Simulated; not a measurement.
# Pt (Fm-3m, 1 atom in the cell): vibrational entropy S against temperature, fitted and tested on a withheld row

System: Pt (Fm-3m, 1 atom in the cell), 1 Pt in the cell. Cell as run: a = 2.770, b = 2.770, c = 2.770 Å, angles 60.0, 60.0, 60.0°, 1 atoms. From the study “Pt (Fm-3m, 1 atom in the cell): from the cell to its phonons”.

Method: DFT PBEsol, scalar-relativistic, plane waves, PAW. Settings shared by all rows: cutoff 420 eV, 20×20×20 k-mesh, 4×4×4 q-mesh, Methfessel-Paxton occupations, smearing width 0.2 eV. Spin-orbit coupling is left out, which can matter for the heavy elements here. These are harmonic frequencies at zero temperature: anharmonic shifts, linewidths and thermal expansion are left out.

Harmonic thermodynamic functions per atom, from the density of states. Interpolated from a 4×4×4 q mesh.

Computed values, one withheld:

| temperature (K) | vibrational entropy S (J/mol-atom/K) |
| --- | --- |
| 0 | 0.00 |
| 50 | 5.35 |
| 100 | 15.85 |
| 200 | 30.79 |
| 300 | 40.43 |
| 400 | 47.44 |
| 500 | ? |
| 600 | 57.43 |
| 700 | 61.24 |
| 800 | 64.56 |
| 900 | 67.48 |
| 1000 | 70.10 |

Choose a law, fit it, and give the withheld vibrational entropy S (temperature = 500 K).

**Law.** At high temperature the harmonic entropy is S = 3R [ln(T/θ₀) + 1] + b/T², with kθ₀ the geometric mean of ħω, so S − 3R ln T is a straight line in 1/T² (3R = 24.943 J/(mol K), T in K). Only rows from 300 K up are used. In symbols, S − 3R ln T = c0 + c1 (10⁴/T²), with vibrational entropy S in J/mol-atom/K.

**Fit.** Least squares on 7 rows: the means are 0.0371096 for 10⁴/T² and -102.103 for S − 3R ln T; the sums about the means are Sxx = 0.00829651 and Sxy = 0.0296515. So c1 = Sxy/Sxx = 3.574 and c0 = -102.103 − c1 × 0.0371096 = -102.236.

| temperature (K) | 10⁴/T² | S − 3R ln T | computed | fit | computed − fit |
| --- | --- | --- | --- | --- | --- |
| 300 | 0.11111 | -101.8417 | 40.43 | 40.433 | -0.003 |
| 400 | 0.0625 | -102.0075 | 47.44 | 47.435 | 0.005 |
| 600 | 0.027778 | -102.1312 | 57.43 | 57.424 | 0.006 |
| 700 | 0.020408 | -102.1662 | 61.24 | 61.243 | -0.003 |
| 800 | 0.015625 | -102.1769 | 64.56 | 64.557 | 0.003 |
| 900 | 0.012346 | -102.1949 | 67.48 | 67.483 | -0.003 |
| 1000 | 0.01 | -102.2029 | 70.10 | 70.103 | -0.003 |

The intercept is 3R (1 − ln θ₀), so θ₀ = exp(1 − c0/3R) = 164 K, or 114 cm⁻¹.

**Prediction.** At temperature = 500 K, 10⁴/T² = 0.04, the fit gives S − 3R ln T = -102.0930, so the law predicts 52.920 J/mol-atom/K. The computed value is 52.92 J/mol-atom/K, within one unit of its last digit of the prediction. The row lies between fitted rows, so this is an interpolation.

Run time: 2.7 min on 4 threads of Arm Neoverse V1, shared host (DFPT phonons, PBEsol, Pt, 1 atom, k-mesh 20×20×20, cutoff 420 eV, q-mesh 4×4×4).

[Hosts, paths, dates, database ids (printed as entryN), source tags and the programs' standing remarks are cut or masked in the printed files.]
